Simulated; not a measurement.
# Calculated records

**A frame of liquid Al2O3 from 2363 K (220 atoms): geometry optimisation**

The cell holds 220 atoms: 88 Al and 132 O. Its edges and angles: a = 13.644 Å, b = 13.644 Å, c = 13.644 Å, α = 90.0°, β = 90.0°, γ = 90.0°. 220 atoms (88 Al, 132 O) placed at random at 2.93 g/cm^3, melted at 4500 K for 20 ps at fixed volume with the Morse and Coulomb pair potential with partial charges (Pedone, Malavasi, Menziani, Cormack and Segre, J. Phys. Chem. B 110, 11780 (2006)). Snapshot at the end of a hold of 20 ps at 2363 K and fixed volume.; then relaxed.

* method: Kohn-Sham DFT, PBE, PAW (set soft_2), plane waves
* program: unnamed code
* settings of one run: cutoff 420 eV, 1×1×1 k-mesh, Gaussian occupations, smearing width 0.025 eV, threads 4, repeats 1×1×1
* cost: 3 runs, 6.2 min in all on 4 threads of AMD EPYC 9R45, shared host (the runs of this entry)
* notes: One k-point samples the zone, so gaps and level spacings can miss the band edges. The highest filled and lowest empty levels differ by 3.09 eV (at Γ alone); a semilocal functional tends to put such gaps too low. In a disordered cell it changes from sample to sample and from frame to frame.
* energy change in the relaxation: -405 meV/atom
* r.m.s. displacement: 0.572 Å
* largest displacement: 1.349 Å
* free energy per atom: -556.7603 eV/atom
* pressure: -1.451 GPa
* r.m.s. force component: 0.00831 eV/Å
* spacing of highest filled and lowest empty level: 3.087 eV
* wall time of the 3 DFT runs: 6.2 min

Relaxation lowers the energy by 405 meV/atom and moves atoms by 0.57 Å r.m.s.; the r.m.s. force component goes from 2.4 to 0.0083 eV/Å, the pressure goes from 8.2 to -1.5 GPa, and the gap from 1.25 to 3.09 eV. By the final cutoffs 29 of 402 bonded pairs parted and 35 joined. First to last step the energy falls by 89.109 eV; the largest move, 1.35 Å, is that of O190.

[Hosts, paths, dates, database ids (printed as entryN), source tags and the programs' standing remarks are cut or masked in the printed files.]
